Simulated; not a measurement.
# Al_C in C (Fd-3m), charge +1

How does the lattice of C (Fd-3m) respond to Al_C at charge +1, and which states lie at the filling edge? The model is a cell of 128 host atoms with 1 C taken out and 1 Al put in.

Method: plane-wave PAW DFT, PBEsol; relaxation and single points of a defect supercell at fixed charge in a uniform background.

## 1. Set-up

The cell holds 128 atoms: 127 C and 1 Al. Cell: a = 10.052 Å, b = 10.052 Å, c = 10.052 Å, α = 60.0°, β = 60.0°, γ = 60.0°. It derives from C (space group Fd-3m). Nearest the centre at fractional (0.500, 0.500, 0.500): Al85 at 0.00 Å, C86 at 1.54 Å, C54 at 1.54 Å, C78 at 1.54 Å, C84 at 1.54 Å, C53 at 2.51 Å, C55 at 2.51 Å, C83 at 2.51 Å. The cell carries charge +1.

Screening for the image-charge correction: ε∞ = 5.87, ε0 = 5.87, from a response run on this crystal (DFPT, PBEsol) at that run's own cell.

The cell's shortest repeat is 10.1 Å.

The total moment is held at 2 μB.

## 2. Relaxing the atoms, PBEsol

Each atom starts 0.05 Å or so off its site in a random direction: a symmetric start keeps its symmetry, and would miss off-centre moves and Jahn–Teller distortions. Forces are taken at one point at (¼, ¼, ¼). The cell holds 1 electron fewer than the neutral one, with a uniform background that keeps it neutral on the whole. The moment is locked at 2 μB to get this spin state; other moments, where tried, are runs of their own.

qp1_M2.relax/input.yaml reads:

```yaml
crystal:
  lattice:
    - [0.0, 7.10752372, 7.10752372]
    - [7.10752372, 0.0, 7.10752372]
    - [7.10752372, 7.10752372, 0.0]
  atoms:
    - { symbol: C, position: [0.0, 0.0, 0.0] }
    - { symbol: C, position: [0.0625, 0.0625, 0.0625] }
[... 19 atom lines left out ...]
    - { symbol: C, position: [0.0625, 0.5625, 0.5625] }
[... 1 atom line left out ...]
    - { symbol: C, position: [0.0625, 0.5625, 0.8125] }
[... 21 atom lines left out ...]
    - { symbol: C, position: [0.3125, 0.3125, 0.5625] }
    - { symbol: C, position: [0.25, 0.25, 0.75] }
    - { symbol: C, position: [0.3125, 0.3125, 0.8125] }
[... 3 atom lines left out ...]
    - { symbol: C, position: [0.3125, 0.5625, 0.3125] }
    - { symbol: C, position: [0.25, 0.5, 0.5] }
    - { symbol: C, position: [0.3125, 0.5625, 0.5625] }
    - { symbol: C, position: [0.25, 0.5, 0.75] }
    - { symbol: C, position: [0.3125, 0.5625, 0.8125] }
[... 2 atom lines left out ...]
    - { symbol: C, position: [0.25, 0.75, 0.25] }
    - { symbol: C, position: [0.3125, 0.8125, 0.3125] }
    - { symbol: C, position: [0.25, 0.75, 0.5] }
    - { symbol: C, position: [0.3125, 0.8125, 0.5625] }
    - { symbol: C, position: [0.25, 0.75, 0.75] }
[... 6 atom lines left out ...]
    - { symbol: C, position: [0.5625, 0.0625, 0.5625] }
[... 1 atom line left out ...]
    - { symbol: C, position: [0.5625, 0.0625, 0.8125] }
[... 3 atom lines left out ...]
    - { symbol: C, position: [0.5625, 0.3125, 0.3125] }
    - { symbol: C, position: [0.5, 0.25, 0.5] }
    - { symbol: C, position: [0.5625, 0.3125, 0.5625] }
    - { symbol: C, position: [0.5, 0.25, 0.75] }
    - { symbol: C, position: [0.5625, 0.3125, 0.8125] }
[... 1 atom line left out ...]
    - { symbol: C, position: [0.5625, 0.5625, 0.0625] }
    - { symbol: C, position: [0.5, 0.5, 0.25] }
    - { symbol: C, position: [0.5625, 0.5625, 0.3125] }
    - { symbol: Al, position: [0.5, 0.5, 0.5] }
    - { symbol: C, position: [0.5625, 0.5625, 0.5625] }
    - { symbol: C, position: [0.5, 0.5, 0.75] }
    - { symbol: C, position: [0.5625, 0.5625, 0.8125] }
[... 1 atom line left out ...]
    - { symbol: C, position: [0.5625, 0.8125, 0.0625] }
    - { symbol: C, position: [0.5, 0.75, 0.25] }
    - { symbol: C, position: [0.5625, 0.8125, 0.3125] }
    - { symbol: C, position: [0.5, 0.75, 0.5] }
    - { symbol: C, position: [0.5625, 0.8125, 0.5625] }
[... 7 atom lines left out ...]
    - { symbol: C, position: [0.8125, 0.0625, 0.5625] }
[... 4 atom lines left out ...]
    - { symbol: C, position: [0.75, 0.25, 0.25] }
    - { symbol: C, position: [0.8125, 0.3125, 0.3125] }
    - { symbol: C, position: [0.75, 0.25, 0.5] }
    - { symbol: C, position: [0.8125, 0.3125, 0.5625] }
    - { symbol: C, position: [0.75, 0.25, 0.75] }
[... 2 atom lines left out ...]
    - { symbol: C, position: [0.8125, 0.5625, 0.0625] }
    - { symbol: C, position: [0.75, 0.5, 0.25] }
    - { symbol: C, position: [0.8125, 0.5625, 0.3125] }
    - { symbol: C, position: [0.75, 0.5, 0.5] }
[... 5 atom lines left out ...]
    - { symbol: C, position: [0.75, 0.75, 0.25] }
[... 4 atom lines left out ...]
    - { symbol: C, position: [0.8125, 0.8125, 0.8125] }
  host:
    repeats: [4, 4, 4]
    atoms:
      - { symbol: C, position: [0.0, 0.0, 0.0] }
      - { symbol: C, position: [0.25, 0.25, 0.25] }
total_charge: 1
basis:
  ecutwfc: 420
  xc_grid: 2
hamiltonian:
  xc: pbesol
  pseudopotentials: { kind: paw, paw: { folder: soft_1 }, xc_functional: pbe }
kpoints:
  mp_grid: { grid: [1, 1, 1], shift: [0.25, 0.25, 0.25] }
magnetization:
  spin_polarized: true
  initial_magnetization: 2
  spin_locking: { lock_magnetization: hard }
scf:
  occupations: { method: fixed }
  max_iter: 80
output:
  forces: true
  charged_corrections:
    epsilon: 5.87
    static_epsilon: 5.87
    defect_position: [0.5, 0.5, 0.5]
relax:
  f_tol: 0.02
  max_steps: 80
  random_displacement: { amplitude: 0.05, seed: 6934 }
checkpoint:
  write: "../qp1_M2.relax.run"
  compress: false
  write_wavefunctions: true
  write_every: 100000
```

The run is started by

```console
$ dft run input.yaml --threads 4 --pin off --max-ram 7536MiB --backend cpu --events-out ev --progress --plain --runs-dir out
```

Numbers of over 12 decimals in the logs are rounded to 6 here.

What it wrote:

```text
[... repeated set-up lines and file paths are left out, and long positions are rounded to six places ...]
Engine: dft, aarch64-unknown-linux-gnu
Pseudopotentials: kind: paw
Pseudopotential: C, paw, valence charge 4, recommended cutoff 420 eV (normal), soft_1/C.paw
Pseudopotential: Al, paw, valence charge 3, recommended cutoff 420 eV (normal), soft_1/Al.paw
Functional definition: PBEsol
  exchange = pbesol_x
  correlation = pbesol_c
Crystal: 128 atoms, lattice volume = 718.100 Å³
Basis set: ecut = 420 eV, 14163 PW (Γ), exchange–correlation on 144×144×144 points (8 copies of the dense FFT grid, shifted against one another)
Bands: 384, of which v1, the nominal top of the filled ones, is band 255 counted from 1 (254 counted from 0)
Symmetry: 1 space group operations
k-points: 1
Non-local potential: C, projectors of the file, l = 0: 2, l = 1: 2, l = 2: 1
Non-local potential: Al, projectors of the file, l = 0: 2, l = 1: 2, l = 2: 1
PAW form: soft (Blöchl's): semilocal exchange-correlation on the pseudo side does not see the compensation charge
PAW frozen core: C, regenerated for the run's functional, and the local potential with it (the file was generated under x = pbe(κ = 0.804, μ = 0.219515), c = pbe(β = 0.066725))
PAW frozen core: Al, regenerated for the run's functional, and the local potential with it (the file was generated under x = pbe(κ = 0.804, μ = 0.219515), c = pbe(β = 0.066725))
PAW one-centre angular grid: C, 110 points (default); XC on 64 Gauss nodes
PAW one-centre angular grid: Al, 110 points (default); XC on 64 Gauss nodes
Initial density: superposition of atomic densities (chi_scale 0.1, normalization cell, long waves kept (reshape's long-wave potential 0.15 eV rms))
Starting moments: Σ|m| = 2 μB on 128 of 128 sites
Initial wavefunctions: pseudopotential atomic-orbital guess
Functional: x = pbesol(κ = 0.804, μ = 0.123457), c = pbesol(β = 0.046)
SCF iter   1: F=—  HF=-31884.639927 eV  |F-HF|=—  |Δ(HF+E_count)|=         —  Δρ=7.38e-2 (↑7.38e-2 ↓7.25e-2)  dr2=1.25e2  dr2_m=1.40e-2  M=2.000 μB ∫|m|=2.001 μB  β_m=0.30  ethr=3.10e-3  ⟨swp⟩=5.0  Hψ=2584  notcnv=0  defer=244
preconditioner: auto → Resta (q_TF=auto, 2.577 Å⁻¹)  ε∞=4.3  [insulator: Δε(μ)=0.246 eV  Ē_g=17.152 eV  n_scr=180 (ndim 8)  ℏωp=31.3 eV  f_vac=0.000  ε∞_Penn≈4.3]
spin=Collinear: Resta preconditioning applied to the charge; magnetization (m = ρ↑ − ρ↓) channel mixes plain (no charge-response kernel on spin).
SCF iter   2: F=—  HF=-31861.438500 eV  |F-HF|=—  |Δ(HF+E_count)|=    2.32e1  Δρ=5.28e-2 (↑5.28e-2 ↓5.16e-2)  dr2=6.13e1  dr2_m=7.89e-3  M=2.000 μB ∫|m|=2.004 μB  β_m=0.65  ethr=3.10e-3  ⟨swp⟩=2.5  Hψ=1087  notcnv=0  defer=249
SCF iter   3: F=—  HF=-31838.887836 eV  |F-HF|=—  |Δ(HF+E_count)|=    2.26e1  Δρ=9.41e-3 (↑5.48e-3 ↓9.41e-3)  dr2=1.58e0  dr2_m=9.75e-2  M=2.000 μB ∫|m|=2.052 μB  β_m=0.79  ethr=3.10e-3  ⟨swp⟩=3.0  Hψ=1455  notcnv=0  defer=247
SCF iter   4: F=—  HF=-31838.977733 eV  |F-HF|=—  |Δ(HF+E_count)|=   8.99e-2  Δρ=6.37e-3 (↑2.34e-3 ↓6.37e-3)  dr2=1.19e0  dr2_m=4.29e-2  M=2.000 μB ∫|m|=2.049 μB  β_m=0.67  ethr=3.09e-4  ⟨swp⟩=3.0  Hψ=1101  notcnv=0  defer=254
SCF iter   5: F=—  HF=-31838.815516 eV  |F-HF|=—  |Δ(HF+E_count)|=   1.62e-1  Δρ=1.22e-3 (↑9.36e-4 ↓1.22e-3)  dr2=2.74e-2  dr2_m=7.87e-4  M=2.000 μB ∫|m|=2.045 μB  β_m=0.82  ethr=2.33e-4  ⟨swp⟩=3.0  Hψ=840  notcnv=0  defer=254
SCF iter   6: F=—  HF=-31838.822798 eV  |F-HF|=—  |Δ(HF+E_count)|=   7.28e-3  Δρ=3.27e-4 (↑2.29e-4 ↓3.27e-4)  dr2=3.05e-3  dr2_m=8.20e-5  M=2.000 μB ∫|m|=2.048 μB  β_m=0.80  ethr=5.38e-6  ⟨swp⟩=2.5  Hψ=1037  notcnv=0  defer=254
SCF iter   7: F=—  HF=-31838.822282 eV  |F-HF|=—  |Δ(HF+E_count)|=   5.16e-4  Δρ=7.15e-5 (↑4.08e-5 ↓7.15e-5)  dr2=1.27e-4  dr2_m=6.02e-6  M=2.000 μB ∫|m|=2.048 μB  β_m=0.83  ethr=5.98e-7  ⟨swp⟩=2.5  Hψ=920  notcnv=0  defer=254
SCF iter   8: F=—  HF=-31838.822296 eV  |F-HF|=—  |Δ(HF+E_count)|=   1.45e-5  Δρ=1.52e-5 (↑1.26e-5 ↓1.52e-5)  dr2=3.78e-6  dr2_m=2.19e-7  M=2.000 μB ∫|m|=2.048 μB  β_m=0.82  ethr=1.96e-9  ⟨swp⟩=2.0  Hψ=2187  notcnv=0
SCF iter   9: F=-31838.822297 eV  HF=-31838.822297 eV  |F-HF|=1.76e-7  |Δ(HF+E_count)|=   6.18e-7  Δρ=4.10e-6 (↑3.15e-6 ↓4.10e-6)  dr2=3.24e-7  dr2_m=1.47e-8  M=2.000 μB ∫|m|=2.048 μB  ethr=7.42e-10  ⟨swp⟩=3.0  Hψ=1403  notcnv=0
SCF 1 converged in 9 iterations: F = -31838.822297 eV  dr2 = 3.24e-7
  greatest PAW one-centre occupation: 0.763 electrons in one spin orbital (limit 2), on the Al atom at site 84 (counted from 0), in its partial waves of l = 0
relax step   1: F+E_penalty+E_count = -31838.82229654 eV  Δ(F+E_penalty+E_count) = +0.000e0 eV  max|allowed force component| = 1.221e1 eV/Å  Δτ_max = 0.0000 Å  (9 SCF iters, dr2 threshold 1.00e-5 eV, accepted)
[... the SCF cycles and remarks between the steps are left out from here to the last step ...]
relax step   2: F+E_penalty+E_count = -31850.02954024 eV  Δ(F+E_penalty+E_count) = -1.121e1 eV  max|allowed force component| = 5.599e0 eV/Å  Δτ_max = 0.1322 Å  (7 SCF iters, dr2 threshold 1.00e-4 eV, accepted)
relax step   3: F+E_penalty+E_count = -31853.18167595 eV  Δ(F+E_penalty+E_count) = -3.152e0 eV  max|allowed force component| = 9.207e-1 eV/Å  Δτ_max = 0.1426 Å  (7 SCF iters, dr2 threshold 1.00e-4 eV, accepted)
relax step   4: F+E_penalty+E_count = -31853.03888145 eV  Δ(F+E_penalty+E_count) = +1.428e-1 eV  max|allowed force component| = 1.728e0 eV/Å  Δτ_max = 0.0576 Å  (5 SCF iters, dr2 threshold 5.30e-5 eV, rejected (line search))
relax step   5: F+E_penalty+E_count = -31853.24903936 eV  Δ(F+E_penalty+E_count) = -6.736e-2 eV  max|allowed force component| = 1.918e-1 eV/Å  Δτ_max = 0.0286 Å  (8 SCF iters, accepted)
relax step   6: F+E_penalty+E_count = -31853.25263223 eV  Δ(F+E_penalty+E_count) = -3.593e-3 eV  max|allowed force component| = 2.895e-2 eV/Å  Δτ_max = 0.0082 Å  (5 SCF iters, dr2 threshold 2.30e-6 eV, accepted)
SCF iter   1: F=—  HF=-31853.253489 eV  |F-HF|=—  |Δ(HF+E_count)|=         —  Δρ=5.78e-5 (↑5.78e-5 ↓5.78e-5)  dr2=6.92e-5  dr2_m=4.86e-7  M=2.000 μB ∫|m|=2.070 μB  β_m=0.30  ethr=3.93e-7  ⟨swp⟩=5.0  Hψ=1446  notcnv=0  defer=254
SCF iter   2: F=—  HF=-31853.252763 eV  |F-HF|=—  |Δ(HF+E_count)|=   7.25e-4  Δρ=3.93e-5 (↑3.93e-5 ↓3.84e-5)  dr2=2.67e-5  dr2_m=1.99e-7  M=2.000 μB ∫|m|=2.070 μB  β_m=0.56  ethr=1.36e-8  ⟨swp⟩=2.0  Hψ=788  notcnv=0  defer=241
SCF iter   3: F=—  HF=-31853.252756 eV  |F-HF|=—  |Δ(HF+E_count)|=   7.63e-6  Δρ=7.09e-6 (↑7.09e-6 ↓7.04e-6)  dr2=9.85e-7  dr2_m=1.11e-8  M=2.000 μB ∫|m|=2.070 μB  β_m=0.64  ethr=5.23e-9  ⟨swp⟩=2.0  Hψ=824  notcnv=0  defer=241
iter 4 did not close the SCF: its close was put off for a magnetic moment that had not settled (scf_convergence_deferred on its scf_iter line)
SCF iter   4: F=-31853.252756 eV  HF=-31853.252756 eV  |F-HF|=3.61e-8  |Δ(HF+E_count)|=   2.00e-7  Δρ=1.79e-6 (↑1.57e-6 ↓1.79e-6)  dr2=7.48e-8  dr2_m=1.25e-9  M=2.000 μB ∫|m|=2.070 μB  β_m=0.70  ethr=1.96e-11  ⟨swp⟩=2.0  Hψ=2286  notcnv=0
SCF iter   5: F=-31853.252756 eV  HF=-31853.252756 eV  |F-HF|=1.39e-9  |Δ(HF+E_count)|=   9.25e-9  Δρ=5.07e-7 (↑4.47e-7 ↓5.07e-7)  dr2=5.01e-9  dr2_m=1.24e-10  M=2.000 μB ∫|m|=2.070 μB  ethr=1.47e-11  ⟨swp⟩=2.0  Hψ=1596  notcnv=0
SCF 7 converged in 5 iterations: F = -31853.252756 eV  dr2 = 5.01e-9
relax step   7: F+E_penalty+E_count = -31853.25275554 eV  Δ(F+E_penalty+E_count) = -1.233e-4 eV  max|allowed force component| = 1.866e-2 eV/Å  Δτ_max = 0.0011 Å  (5 SCF iters, accepted)
NSCF: frozen V_eff on 1 k-points
the band table was solved once a step of the walk had ended and its energy, with any forces and stress, was formed, with the checks that follow a solve (3659 applications of the Hamiltonian). They found nothing against the state; [...]
SCF converged after 5 iterations
Magnetization: 2.0000 μB (256.0000 up, 254.0000 down)
Absolute magnetization: 2.0739 μB (∫|ρ↑−ρ↓|, with the PAW one-centre terms)
Spin contamination: 0.0017 ħ² per cell (⟨S²⟩ above its minimum at these occupations)
Per-site moments (μB) at R_I (Å): [(0.000973369, 0.634246), (0.00377011, 0.634263), (0.00102744, 0.633744), [... 125 left out ...]
Free energy (F): -31853.252756 eV
Harris-Foulkes:  -31853.252756 eV  (|F-HF|=1.39e-9)
Internal energy: -31853.252756 eV  (E = F + TS)
E sigma→0 (E₀):  -31853.252756 eV
Fermi energy:    13.704823 (↑ 13.704823, ↓ 13.605588) eV
--- Per-component energies (eV) ---
  E_band       = 2314.596674
  E_kinetic    = 11479.472027
  E_local      = -7070.588968  (includes V_loc(G=0)·N_el)
  E_nonlocal   = 2932.807770
  E_hartree    = 1734.401606
  E_xc         = -6064.129393
  E_vxc        = -7495.519300  (∫ρ·V_xc dr)
  E_paw        = -12663.383330  (= ΣΔE_a)
  E_vpaw       = -1000.380770  (= ΣTr[D̂ρ^β])
  E_aug_tail   = 0.002595  (compensation charges beyond the density's cutoff)
  E_ewald      = -22204.533962
  E_core_change = 2.698901  (= ΣΔE_core)
  E_smearing   = -0.000000  (= −TS)
  E_closure    = 0.000000  (closes the sum)
  E_deformation_potential = 21.984748  (in the stress; not in F)
  Σ components = -31853.252756   (vs F -31853.252756, Δ=0.00e0)
--- Forces (eV/Å), atoms counted from 1 ---
  atom   1  C      0.00012880    -0.00140046    -0.00094003
  atom   2  C     -0.00062708     0.00034486    -0.00094119
  [... 50 atoms left out ...]
  atom  53  C      0.00110047    -0.00066222    -0.00137544
  atom  54  C      0.00189513     0.00289428     0.01113692
  atom  55  C      0.00235267    -0.00199130    -0.00191671
  [... 5 atoms left out ...]
  atom  61  C      0.00187397    -0.00121547    -0.00210067
  [... 16 atoms left out ...]
  atom  78  C      0.00652026    -0.00271744     0.00211188
  atom  79  C     -0.00015686     0.00113826    -0.00148365
  [... 4 atoms left out ...]
  atom  84  C      0.01496159     0.00174466    -0.00080960
  atom  85  Al    -0.01866066     0.01383515    -0.01300259
  atom  86  C      0.01049609    -0.00305837     0.01118099
  atom  87  C     -0.00163458    -0.00232885    -0.00206921
  [... 41 atoms left out ...]
  max |Σ_I F_I| component: 1.75e-5 eV/Å
--- Charged-cell corrections in eV (Makov–Payne, q = +1.000 e, ε = 5.870) ---
  F (periodic)     = -31853.252756  (uncorrected; the corrections below are reported, never added to it)
  E_corr1          = +0.395605  (monopole, q²α_M/2εL)
  F Makov-Payne    = -31852.857151  (F + E_corr1; no measured alignment; for a localised charge, not one spread in a band: unchecked)
  no potential alignment in this run, which stands beside a crystal: run the host's input off dft write-host-input, and read the two finished runs by dft place-levels (neither reads a slab, a wire or a sheet, whose cell leaves a vacuum)
--- Band table (eV) ---
  k-point 0 ↑: bands = ["-8.0043", "-7.1356", "-6.6147", "-6.6144", [... 376 left out ...] "24.5121", "24.5123", "24.5577", "24.5691"]
  k-point 0 ↓: bands = ["-7.9816", "-7.1151", "-6.5853", "-6.5850", [... 376 left out ...] "24.5360", "24.5425", "24.5822", "24.5959"]
--- Relaxed structure (7 steps of the walk, 6 accepted, 0 SCFs on fresh bases) ---
  F+E_penalty+E_count = -31853.25275554 eV   max|allowed force component| = 1.866e-2 eV/Å
  atoms:
    - { symbol: C, position: [0.000597, -0.000569, 0.000214] }
    - { symbol: C, position: [0.063072, 0.061913, 0.062689] }
    [... 50 atoms left out ...]
    - { symbol: C, position: [0.245929, 0.500074, 0.500862] }
    - { symbol: C, position: [0.281491, 0.571696, 0.572527] }
    - { symbol: C, position: [0.247265, 0.499854, 0.753005] }
    [... 5 atoms left out ...]
    - { symbol: C, position: [0.247261, 0.752209, 0.500651] }
    [... 16 atoms left out ...]
    - { symbol: C, position: [0.572855, 0.280499, 0.572451] }
    - { symbol: C, position: [0.501028, 0.246139, 0.752971] }
    [... 4 atoms left out ...]
    - { symbol: C, position: [0.572918, 0.571680, 0.281121] }
    - { symbol: Al, position: [0.500945, 0.500103, 0.500603] }
    - { symbol: C, position: [0.572522, 0.571283, 0.572141] }
    - { symbol: C, position: [0.502207, 0.501025, 0.753575] }
    [... 41 atoms left out ...]
```

Wall time 4.4 min (4 threads of Arm Neoverse V1, shared host); peak memory 3.3 GiB; 17 min of CPU time.

Step by step:

| step | energy less that of the first step (eV) | largest force component (eV/Å) |
| --- | --- | --- |
| 1 | 0.0000 | 12.2104 |
| 2 | -11.2072 | 5.5991 |
| 3 | -14.3594 | 0.9207 |
| 4 | -14.2166 | 1.7282 |
| 5 | -14.4267 | 0.1918 |
| 6 | -14.4303 | 0.0290 |
| 7 | -14.4305 | 0.0187 |

Relaxation step 4 was tried and not accepted.

The atoms that moved most (Å, from the sites as typed, ahead of the random displacement, the mean shift of all atoms taken out):

| atom | dx | dy | dz | length |
| --- | --- | --- | --- | --- |
| C54 | 0.139 | -0.155 | -0.156 | 0.260 |
| C84 | -0.156 | -0.155 | 0.139 | 0.260 |
| C78 | -0.154 | 0.138 | -0.154 | 0.258 |
| C86 | 0.133 | 0.134 | 0.133 | 0.231 |
| C87 | 0.035 | 0.035 | 0.022 | 0.054 |
| C117 | 0.022 | 0.035 | 0.035 | 0.054 |
| C93 | 0.035 | 0.023 | 0.035 | 0.054 |
| C83 | -0.029 | -0.029 | 0.009 | 0.042 |

The largest force component ends at 0.0187 eV/Å, within the tolerance of 0.02 eV/Å. The energy fell by 14.43 eV, counted from the randomly displaced start.

Neighbours of Al85 at the end:

| atom | distance (Å) |
| --- | --- |
| C86 | 1.759 |
| C54 | 1.801 |
| C84 | 1.801 |
| C78 | 1.802 |
| C61 | 2.542 |
| C91 | 2.542 |
| C55 | 2.543 |
| C115 | 2.544 |
| C79 | 2.545 |
| C109 | 2.545 |
| C93 | 2.552 |
| C87 | 2.554 |
| C117 | 2.554 |
| C53 | 2.562 |
| C83 | 2.562 |
| C77 | 2.563 |

(Part 1 of 2 ends here.)

[Logs are printed without paths, hosts, clocks, repeated set-up lines and the standing remarks that a program may print on its own settings, such as how far it seeks lower states.]

[Hosts, paths, dates, database ids (printed as entryN), source tags and the programs' standing remarks are cut or masked in the printed files.]

[A defect's name tells the site on which it was built; relaxed atoms can leave that site.]

[For some hosts the program warned that the k-mesh of the response run may be too coarse for force constants and the static dielectric constant; such warnings are not shown here.]
